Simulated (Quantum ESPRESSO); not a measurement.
# GaN under uniaxial strain along [110], part 2 of 3

How do the gap, the valleys and the masses of GaN change under stress along [110]? The cell was relaxed beforehand at this level; its volume lies 2.9 % over that of the starting entry.

Quantum ESPRESSO 7.5; DFT PBE, scalar-relativistic, plane waves, PseudoDojo norm-conserving pseudopotentials, table sr-pbe-0.4.1-standard.

So far, gap (eV): step 4 (band edges, strain +0 %) 1.57; step 6 (strain -0.005) 1.57; step 8 (strain 0.005) 1.54.

## 10. Band edges, strain -1 %

Input file bands.in:

```
&control
  verbosity = 'high'
   calculation = 'bands'
   prefix = 'x'
   outdir = './tmp'
   pseudo_dir = './pseudo'
/
&system
  nbnd = 17
   ibrav = 0
   nat = 2
   ntyp = 2
   ecutwfc = 84.0
   occupations = 'smearing'
   smearing = 'gaussian'
   degauss = 0.001
/
&electrons
  diago_full_acc = .true.
  diago_thr_init = 1.0d-9
   conv_thr = 1.0d-10
   mixing_beta = 0.7
   electron_maxstep = 100
/
ATOMIC_SPECIES
 Ga     69.7230  Ga.upf
 N      14.0070  N.upf
CELL_PARAMETERS angstrom
    -0.010582191    2.262570316    2.287418070
     2.262570316   -0.010582191    2.287418070
     2.251988125    2.251988125    0.000000000
ATOMIC_POSITIONS crystal
 Ga    -0.000655901  -0.000655901   0.000655901
 N      0.250655901   0.250655901   0.249344099
K_POINTS crystal
 106
   0.000000000  0.000000000  0.000000000 1
  -0.000013474  0.002880794  0.002867320 1
   0.002880794 -0.000013474  0.002867320 1
   0.002912431  0.002912431  0.000000000 1
   0.002027502  0.002027502  0.004055003 1
  -0.002046556  0.002046556  0.000000000 1
   0.002049872  0.004096429  0.002027502 1
  -0.002068927 -0.000022371  0.002027502 1
      [... 98 more points cut here ...]
```

Command:

```console
OMP_NUM_THREADS=1 mpirun -n 4 pw.x -nk 4 -in bands.in > bands.out
```

Output:

```text
[banner, memory and clock lines left out]
Program PWSCF v.7.5

     Atomic positions and unit cell read from directory:
     ./tmp/x.save/

     Message from routine setup:
     using ibrav=0 with symmetry is DISCOURAGED, use correct ibrav instead

     G-vector sticks info

     bravais-lattice index     =            0
     lattice parameter (alat)  =       6.0800  a.u.
     unit-cell volume          =     158.0399 (a.u.)^3
     number of atoms/cell      =            2
     number of atomic types    =            2
     number of electrons       =        18.00
[...]
k = 0.0041-0.0000 0.0000 (  2073 PWs)   bands (ev):

    -5.4888  -3.3257  -3.3172  -3.3146  -3.0360  -3.0335  10.1907  10.2120
[...]
29.0574

          k =-0.0000 0.0041 0.0000 (  2073 PWs)   bands (ev):

[...]
29.0574

          k =-0.0000 0.0000 0.0041 (  2069 PWs)   bands (ev):

[...]
29.0634

     [... levels at further points cut ...]
          k = 0.0089-0.0089-0.0089 (  2073 PWs)   bands (ev):

    -5.4872  -3.3254  -3.3167  -3.3144  -3.0361  -3.0335  10.1741  10.2013
    10.2707  11.8552  20.3149  20.4548  20.5311  27.5389  28.6138  28.9299
    29.0018

     XML data file, pseudopotentials, collected wavefunctions
```

Run time: 8.2 s. Hardware: 4 MPI ranks of Arm Neoverse V2, shared host; peak memory 0.19 GiB.

Principal masses from central differences at 0.008 and 0.03 1/Å; none where several bands meet, where no mass tensor could be fitted or where the gap at the point is too small for a parabola; 0.04 and 0.08 1/Å away from Γ, extrapolated to zero step, since the plane-wave count jumps with k; none for the valence maximum, since another band lies close below it and the curvature changes within a few kT or between the two step lengths. Band extrema:

```tsv
band	point	k1	k2	k3	valleys in the zone	degeneracy	E - E_VBM (eV)	direct gap there (eV)	m1 (m_e)	m2 (m_e)	m3 (m_e)	DOS mass of one valley (m_e)	conductivity mass (m_e)	non-parabolicity (1/eV)
conduction	Γ	0	0	0	1	1	1.56	1.56	0.144	0.147	0.148	0.146	0.146	-
valence	Γ	0	0	0	1	1	0	1.56	-	-	-	-	-	-
```

The gap is 1.560 eV, -15 meV against the first member of the series.

## 11. Cell, strain +1 %

The cell differs from the one that the last finished run ended in (c 3.185 → 3.249 Å, α 60.3 → 59.7°, β 60.3 → 59.7°; other edges change by under 0.2 %).

Input file relax.in:

```
&control
   calculation = 'relax'
   prefix = 'x'
   outdir = './tmp'
   pseudo_dir = './pseudo'
   tprnfor = .true.
   tstress = .true.
   forc_conv_thr = 1.5d-04
   etot_conv_thr = 1.0d-06
   nstep = 40
/
&system
   ibrav = 0
   nat = 2
   ntyp = 2
   ecutwfc = 84.0
   occupations = 'smearing'
   smearing = 'gaussian'
   degauss = 0.001
/
&electrons
   conv_thr = 1.0d-10
   mixing_beta = 0.7
   electron_maxstep = 100
/
&ions
/
ATOMIC_SPECIES
 Ga     69.7230  Ga.upf
 N      14.0070  N.upf
CELL_PARAMETERS angstrom
     0.010477681    2.287005154    2.262038546
     2.287005154    0.010477681    2.262038546
     2.297482835    2.297482835    0.000000000
ATOMIC_POSITIONS crystal
 Ga     0.000000000   0.000000000   0.000000000
 N      0.250000000   0.250000000   0.250000000
K_POINTS automatic
 8 8 8 0 0 0
```

Command:

```console
OMP_NUM_THREADS=1 mpirun -n 4 pw.x -nk 4 -in relax.in > relax.out
```

Output:

```text
[banner, memory and clock lines left out]
Program PWSCF v.7.5

     Message from routine setup:
     using ibrav=0 with symmetry is DISCOURAGED, use correct ibrav instead

     G-vector sticks info

     bravais-lattice index     =            0
     lattice parameter (alat)  =       6.0787  a.u.
     unit-cell volume          =     159.6805 (a.u.)^3
     number of atoms/cell      =            2
     number of atomic types    =            2
[...]
bfgs converged in   4 scf cycles and   3 bfgs steps
     (criteria: energy <  1.0E-06 Ry, force <  1.5E-04 Ry/Bohr)

     End of BFGS Geometry Optimization

     Final energy             =    -173.7604096318 Ry

     File ./tmp/x.bfgs deleted, as requested
Begin final coordinates

ATOMIC_POSITIONS (crystal)
Ga               0.0006247072        0.0006247072       -0.0006247072
N                0.2493752928        0.2493752928        0.2506247072
End final coordinates

     XML data file, charge density, pseudopotentials, collected wavefunctions
[key lines of the parts left out:]
!    total energy              =    -173.76040963 Ry
the Fermi energy is    10.8551 ev
convergence has been achieved in   5 iterations
```

The job ended after 24 s (4 MPI ranks; peak memory 0.19 GiB; 97 s of CPU time).

With a free strain of +0.08 % and -0.56 %, built into this cell, the stress on the free axes is gone.

## 12. Band edges, strain +1 %

Input file bands.in:

```
&control
  verbosity = 'high'
   calculation = 'bands'
   prefix = 'x'
   outdir = './tmp'
   pseudo_dir = './pseudo'
/
&system
  nbnd = 17
   ibrav = 0
   nat = 2
   ntyp = 2
   ecutwfc = 84.0
   occupations = 'smearing'
   smearing = 'gaussian'
   degauss = 0.001
/
&electrons
  diago_full_acc = .true.
  diago_thr_init = 1.0d-9
   conv_thr = 1.0d-10
   mixing_beta = 0.7
   electron_maxstep = 100
/
ATOMIC_SPECIES
 Ga     69.7230  Ga.upf
 N      14.0070  N.upf
CELL_PARAMETERS angstrom
     0.010477681    2.287005154    2.262038546
     2.287005154    0.010477681    2.262038546
     2.297482835    2.297482835    0.000000000
ATOMIC_POSITIONS crystal
 Ga     0.000624707   0.000624707  -0.000624707
 N      0.249375293   0.249375293   0.250624707
K_POINTS crystal
 106
   0.000000000  0.000000000  0.000000000 1
   0.000013341  0.002911905  0.002925246 1
   0.002911905  0.000013341  0.002925246 1
   0.002880117  0.002880117  0.000000000 1
   0.002068461  0.002068461  0.004136923 1
  -0.002049595  0.002049595  0.000000000 1
   0.002045983  0.004095578  0.002068461 1
  -0.002027117  0.000022478  0.002068461 1
      [... 98 more points cut here ...]
```

Command:

```console
OMP_NUM_THREADS=1 mpirun -n 4 pw.x -nk 4 -in bands.in > bands.out
```

Output:

```text
[banner, memory and clock lines left out]
Program PWSCF v.7.5

     Atomic positions and unit cell read from directory:
     ./tmp/x.save/

     Message from routine setup:
     using ibrav=0 with symmetry is DISCOURAGED, use correct ibrav instead

     G-vector sticks info

     bravais-lattice index     =            0
     lattice parameter (alat)  =       6.0787  a.u.
     unit-cell volume          =     159.6805 (a.u.)^3
     number of atoms/cell      =            2
     number of atomic types    =            2
     number of electrons       =        18.00
[...]
k = 0.0041 0.0000 0.0000 (  2085 PWs)   bands (ev):

    -5.5660  -3.4762  -3.4744  -3.4661  -3.1985  -3.1961  10.0203  10.0738
[...]
28.8920

          k = 0.0000 0.0041 0.0000 (  2085 PWs)   bands (ev):

[...]
28.8920

          k =-0.0000 0.0000 0.0041 (  2085 PWs)   bands (ev):

[...]
28.8799

     [... levels at further points cut ...]
          k = 0.0089-0.0089-0.0089 (  2087 PWs)   bands (ev):

    -5.5644  -3.4760  -3.4739  -3.4658  -3.1985  -3.1961  10.0196  10.0518
    10.0901  11.6271  20.1218  20.1862  20.3095  27.2396  28.4241  28.5554
    28.8477

     XML data file, pseudopotentials, collected wavefunctions
```

Run time: 8.5 s. Hardware: 4 MPI ranks; peak memory 0.19 GiB; 34 s of CPU time.

Principal masses from central differences at 0.008 and 0.03 1/Å; none where several bands meet, where no mass tensor could be fitted or where the gap at the point is too small for a parabola; 0.04 and 0.08 1/Å away from Γ, extrapolated to zero step, since the plane-wave count jumps with k; none for the valence maximum, since another band lies close below it and the curvature changes within a few kT or between the two step lengths. Band extrema:

```tsv
band	point	k1	k2	k3	valleys in the zone	degeneracy	E - E_VBM (eV)	direct gap there (eV)	m1 (m_e)	m2 (m_e)	m3 (m_e)	DOS mass of one valley (m_e)	conductivity mass (m_e)	non-parabolicity (1/eV)
conduction	Γ	0	0	0	1	1	1.507	1.507	0.139	0.141	0.143	0.141	0.141	-
valence	Γ	0	0	0	1	1	0	1.507	-	-	-	-	-	-
```

The gap is 1.507 eV, -67 meV against the first member of the series.

## 13. Cell, strain -1.5 %

The cell differs from the one that the last finished run ended in (c 3.249 → 3.169 Å, α 59.7 → 60.5°, β 59.7 → 60.5°; other edges change by under 0.2 %).

Edit relax.in of step 11 so:

```diff
@@ -31,5 +31,5 @@
 CELL_PARAMETERS angstrom
-     0.010477681    2.287005154    2.262038546
-     2.287005154    0.010477681    2.262038546
-     2.297482835    2.297482835    0.000000000
+    -0.015878122    2.256492570    2.293610077
+     2.256492570   -0.015878122    2.293610077
+     2.240614448    2.240614448    0.000000000
 ATOMIC_POSITIONS crystal
```

Command:

```console
OMP_NUM_THREADS=1 mpirun -n 4 pw.x -nk 4 -in relax.in > relax.out
```

Output:

```text
[banner, memory and clock lines left out]
Program PWSCF v.7.5

     Message from routine setup:
     using ibrav=0 with symmetry is DISCOURAGED, use correct ibrav instead

     G-vector sticks info

     bravais-lattice index     =            0
     lattice parameter (alat)  =       6.0803  a.u.
     unit-cell volume          =     157.6132 (a.u.)^3
     number of atoms/cell      =            2
     number of atomic types    =            2
[...]
bfgs converged in   4 scf cycles and   3 bfgs steps
     (criteria: energy <  1.0E-06 Ry, force <  1.5E-04 Ry/Bohr)

     End of BFGS Geometry Optimization

     Final energy             =    -173.7602133001 Ry

     File ./tmp/x.bfgs deleted, as requested
Begin final coordinates

ATOMIC_POSITIONS (crystal)
Ga              -0.0009936552       -0.0009936552        0.0009936552
N                0.2509936552        0.2509936552        0.2490063448
End final coordinates

     XML data file, charge density, pseudopotentials, collected wavefunctions
[key lines of the parts left out:]
!    total energy              =    -173.76021330 Ry
the Fermi energy is    11.1282 ev
convergence has been achieved in   3 iterations
```

Run time: 24 s. Hardware: 4 MPI ranks; peak memory 0.19 GiB; 96 s of CPU time.

With a free strain of -0.10 % and +0.83 %, built into this cell, the stress on the free axes is gone.

## 14. Band edges, strain -1.5 %

Input file bands.in:

```
&control
  verbosity = 'high'
   calculation = 'bands'
   prefix = 'x'
   outdir = './tmp'
   pseudo_dir = './pseudo'
/
&system
  nbnd = 17
   ibrav = 0
   nat = 2
   ntyp = 2
   ecutwfc = 84.0
   occupations = 'smearing'
   smearing = 'gaussian'
   degauss = 0.001
/
&electrons
  diago_full_acc = .true.
  diago_thr_init = 1.0d-9
   conv_thr = 1.0d-10
   mixing_beta = 0.7
   electron_maxstep = 100
/
ATOMIC_SPECIES
 Ga     69.7230  Ga.upf
 N      14.0070  N.upf
CELL_PARAMETERS angstrom
    -0.015878122    2.256492570    2.293610077
     2.256492570   -0.015878122    2.293610077
     2.240614448    2.240614448    0.000000000
ATOMIC_POSITIONS crystal
 Ga    -0.000993655  -0.000993655   0.000993655
 N      0.250993655   0.250993655   0.249006345
K_POINTS crystal
 106
   0.000000000  0.000000000  0.000000000 1
  -0.000020217  0.002873056  0.002852839 1
   0.002873056 -0.000020217  0.002852839 1
   0.002920315  0.002920315  0.000000000 1
   0.002017262  0.002017262  0.004034523 1
  -0.002045852  0.002045852  0.000000000 1
   0.002050679  0.004096532  0.002017262 1
  -0.002079270 -0.000033417  0.002017262 1
      [... 98 more points cut here ...]
```

Command:

```console
OMP_NUM_THREADS=1 mpirun -n 4 pw.x -nk 4 -in bands.in > bands.out
```

Output:

```text
[banner, memory and clock lines left out]
Program PWSCF v.7.5

     Atomic positions and unit cell read from directory:
     ./tmp/x.save/

     Message from routine setup:
     using ibrav=0 with symmetry is DISCOURAGED, use correct ibrav instead

     G-vector sticks info

     bravais-lattice index     =            0
     lattice parameter (alat)  =       6.0803  a.u.
     unit-cell volume          =     157.6132 (a.u.)^3
     number of atoms/cell      =            2
     number of atomic types    =            2
     number of electrons       =        18.00
[...]
k = 0.0041-0.0000 0.0000 (  2057 PWs)   bands (ev):

    -5.4681  -3.2893  -3.2764  -3.2723  -2.9946  -2.9907  10.2154  10.2478
[...]
29.2072

          k =-0.0000 0.0041 0.0000 (  2057 PWs)   bands (ev):

[...]
29.2072

          k = 0.0000-0.0000 0.0041 (  2057 PWs)   bands (ev):

[...]
29.2138

     [... levels at further points cut ...]
          k = 0.0089-0.0089-0.0089 (  2057 PWs)   bands (ev):

    -5.4665  -3.2890  -3.2760  -3.2721  -2.9946  -2.9907  10.2009  10.2349
    10.3383  11.9126  20.3178  20.5279  20.6417  27.6122  28.5701  29.0261
    29.1526

     XML data file, pseudopotentials, collected wavefunctions
```

It took 8.6 s on 4 MPI ranks; peak memory 0.19 GiB.

Principal masses from central differences at 0.008 and 0.03 1/Å; none where several bands meet, where no mass tensor could be fitted or where the gap at the point is too small for a parabola; 0.04 and 0.08 1/Å away from Γ, extrapolated to zero step, since the plane-wave count jumps with k. Band extrema:

```tsv
band	point	k1	k2	k3	valleys in the zone	degeneracy	E - E_VBM (eV)	direct gap there (eV)	m1 (m_e)	m2 (m_e)	m3 (m_e)	DOS mass of one valley (m_e)	conductivity mass (m_e)	non-parabolicity (1/eV)
conduction	Γ	0	0	0	1	1	1.55	1.55	0.144	0.148	0.15	0.147	0.147	-
valence	Γ	0	0	0	1	1	0	1.55	0.133	0.93	5.91	0.9	0.341	-
```

The gap is 1.550 eV, -25 meV against the first member of the series.

## 15. Cell, strain +1.5 %

The cell differs from the one that the last finished run ended in (c 3.169 → 3.265 Å, α 60.5 → 59.5°, β 60.5 → 59.5°; other edges change by under 0.2 %).

Edit relax.in of step 13 so:

```diff
@@ -31,5 +31,5 @@
 CELL_PARAMETERS angstrom
-    -0.015878122    2.256492570    2.293610077
-     2.256492570   -0.015878122    2.293610077
-     2.240614448    2.240614448    0.000000000
+     0.015718101    2.293138411    2.255574296
+     2.293138411    0.015718101    2.255574296
+     2.308856512    2.308856512    0.000000000
 ATOMIC_POSITIONS crystal
```

Command:

```console
OMP_NUM_THREADS=1 mpirun -n 4 pw.x -nk 4 -in relax.in > relax.out
```

Output:

```text
[banner, memory and clock lines left out]
Program PWSCF v.7.5

     Message from routine setup:
     using ibrav=0 with symmetry is DISCOURAGED, use correct ibrav instead

     G-vector sticks info

     bravais-lattice index     =            0
     lattice parameter (alat)  =       6.0784  a.u.
     unit-cell volume          =     160.0751 (a.u.)^3
     number of atoms/cell      =            2
     number of atomic types    =            2
[...]
bfgs converged in   4 scf cycles and   3 bfgs steps
     (criteria: energy <  1.0E-06 Ry, force <  1.5E-04 Ry/Bohr)

     End of BFGS Geometry Optimization

     Final energy             =    -173.7602364226 Ry

     File ./tmp/x.bfgs deleted, as requested
Begin final coordinates

ATOMIC_POSITIONS (crystal)
Ga               0.0009272353        0.0009272353       -0.0009272353
N                0.2490727647        0.2490727647        0.2509272353
End final coordinates

     XML data file, charge density, pseudopotentials, collected wavefunctions
[key lines of the parts left out:]
!    total energy              =    -173.76023642 Ry
the Fermi energy is    10.7897 ev
convergence has been achieved in   5 iterations
```

It took 28 s on 4 MPI ranks; peak memory 0.19 GiB.

With a free strain of +0.12 % and -0.84 %, built into this cell, the stress on the free axes is gone.

## 16. Band edges, strain +1.5 %

Input file bands.in:

```
&control
  verbosity = 'high'
   calculation = 'bands'
   prefix = 'x'
   outdir = './tmp'
   pseudo_dir = './pseudo'
/
&system
  nbnd = 17
   ibrav = 0
   nat = 2
   ntyp = 2
   ecutwfc = 84.0
   occupations = 'smearing'
   smearing = 'gaussian'
   degauss = 0.001
/
&electrons
  diago_full_acc = .true.
  diago_thr_init = 1.0d-9
   conv_thr = 1.0d-10
   mixing_beta = 0.7
   electron_maxstep = 100
/
ATOMIC_SPECIES
 Ga     69.7230  Ga.upf
 N      14.0070  N.upf
CELL_PARAMETERS angstrom
     0.015718101    2.293138411    2.255574296
     2.293138411    0.015718101    2.255574296
     2.308856512    2.308856512    0.000000000
ATOMIC_POSITIONS crystal
 Ga     0.000927235   0.000927235  -0.000927235
 N      0.249072765   0.249072765   0.250927235
K_POINTS crystal
 106
   0.000000000  0.000000000  0.000000000 1
   0.000020013  0.002919715  0.002939727 1
   0.002919715  0.000020013  0.002939727 1
   0.002871886  0.002871886  0.000000000 1
   0.002078701  0.002078701  0.004157402 1
  -0.002050399  0.002050399  0.000000000 1
   0.002044882  0.004095280  0.002078701 1
  -0.002016579  0.000033820  0.002078701 1
      [... 98 more points cut here ...]
```

Command:

```console
OMP_NUM_THREADS=1 mpirun -n 4 pw.x -nk 4 -in bands.in > bands.out
```

Output:

```text
[banner, memory and clock lines left out]
Program PWSCF v.7.5

     Atomic positions and unit cell read from directory:
     ./tmp/x.save/

     Message from routine setup:
     using ibrav=0 with symmetry is DISCOURAGED, use correct ibrav instead

     G-vector sticks info

     bravais-lattice index     =            0
     lattice parameter (alat)  =       6.0784  a.u.
     unit-cell volume          =     160.0751 (a.u.)^3
     number of atoms/cell      =            2
     number of atomic types    =            2
     number of electrons       =        18.00
[...]
k = 0.0041-0.0000 0.0000 (  2089 PWs)   bands (ev):

    -5.5840  -3.5148  -3.5124  -3.5000  -3.2383  -3.2347   9.9622  10.0403
[...]
28.9579

          k =-0.0000 0.0041 0.0000 (  2089 PWs)   bands (ev):

[...]
28.9579

          k =-0.0000 0.0000 0.0041 (  2089 PWs)   bands (ev):

[...]
28.9458

     [... levels at further points cut ...]
          k = 0.0089-0.0089-0.0089 (  2087 PWs)   bands (ev):

    -5.5825  -3.5146  -3.5119  -3.4997  -3.2383  -3.2348   9.9614  10.0191
    10.0661  11.5705  20.0273  20.1251  20.3092  27.1669  28.2859  28.4678
    28.9132

     XML data file, pseudopotentials, collected wavefunctions
```

Wall time 9.6 s (4 MPI ranks); peak memory 0.19 GiB.

Principal masses from central differences at 0.008 and 0.03 1/Å; none where several bands meet, where no mass tensor could be fitted or where the gap at the point is too small for a parabola; 0.04 and 0.08 1/Å away from Γ, extrapolated to zero step, since the plane-wave count jumps with k; none for the valence maximum, since another band lies close below it and the curvature changes within a few kT or between the two step lengths. Band extrema:

```tsv
band	point	k1	k2	k3	valleys in the zone	degeneracy	E - E_VBM (eV)	direct gap there (eV)	m1 (m_e)	m2 (m_e)	m3 (m_e)	DOS mass of one valley (m_e)	conductivity mass (m_e)	non-parabolicity (1/eV)
conduction	Γ	0	0	0	1	1	1.474	1.474	0.137	0.139	0.143	0.14	0.14	-
valence	Γ	0	0	0	1	1	0	1.474	-	-	-	-	-	-
```

The gap is 1.474 eV, -101 meV against the first member of the series.

## 17. Cell, strain -2 %

The cell differs from the one that the last finished run ended in (c 3.265 → 3.153 Å, α 59.5 → 60.7°, β 59.5 → 60.7°; other edges change by under 0.2 %).

Edit relax.in of step 15 so:

```diff
@@ -31,5 +31,5 @@
 CELL_PARAMETERS angstrom
-     0.015718101    2.293138411    2.255574296
-     2.293138411    0.015718101    2.255574296
-     2.308856512    2.308856512    0.000000000
+    -0.021189706    2.250430476    2.299726228
+     2.250430476   -0.021189706    2.299726228
+     2.229240770    2.229240770    0.000000000
 ATOMIC_POSITIONS crystal
```

Command:

```console
OMP_NUM_THREADS=1 mpirun -n 4 pw.x -nk 4 -in relax.in > relax.out
```

Output:

```text
[banner, memory and clock lines left out]
Program PWSCF v.7.5

     Message from routine setup:
     using ibrav=0 with symmetry is DISCOURAGED, use correct ibrav instead

     G-vector sticks info

     bravais-lattice index     =            0
     lattice parameter (alat)  =       6.0806  a.u.
     unit-cell volume          =     157.1793 (a.u.)^3
     number of atoms/cell      =            2
     number of atomic types    =            2
[...]
bfgs converged in   4 scf cycles and   3 bfgs steps
     (criteria: energy <  1.0E-06 Ry, force <  1.5E-04 Ry/Bohr)

     End of BFGS Geometry Optimization

     Final energy             =    -173.7599472990 Ry

     File ./tmp/x.bfgs deleted, as requested
Begin final coordinates

ATOMIC_POSITIONS (crystal)
Ga              -0.0013382357       -0.0013382357        0.0013382357
N                0.2513382357        0.2513382357        0.2486617643
End final coordinates

     XML data file, charge density, pseudopotentials, collected wavefunctions
[key lines of the parts left out:]
!    total energy              =    -173.75994730 Ry
the Fermi energy is    11.1761 ev
convergence has been achieved in   2 iterations
```

Wall time 23 s (4 MPI ranks); peak memory 0.19 GiB.

With a free strain of -0.14 % and +1.10 %, built into this cell, the stress on the free axes is gone.

(Part 2 of 3 ends here.)

[Launcher and loader lines and one remark on files are left out of these logs.]

[Logs are printed without paths, hosts, clocks, repeated set-up lines and the standing remarks that a program may print on its own settings, such as how far it seeks lower states.]

[Hosts, paths, dates, database ids (printed as entryN), source tags and the programs' standing remarks are cut or masked in the printed files.]
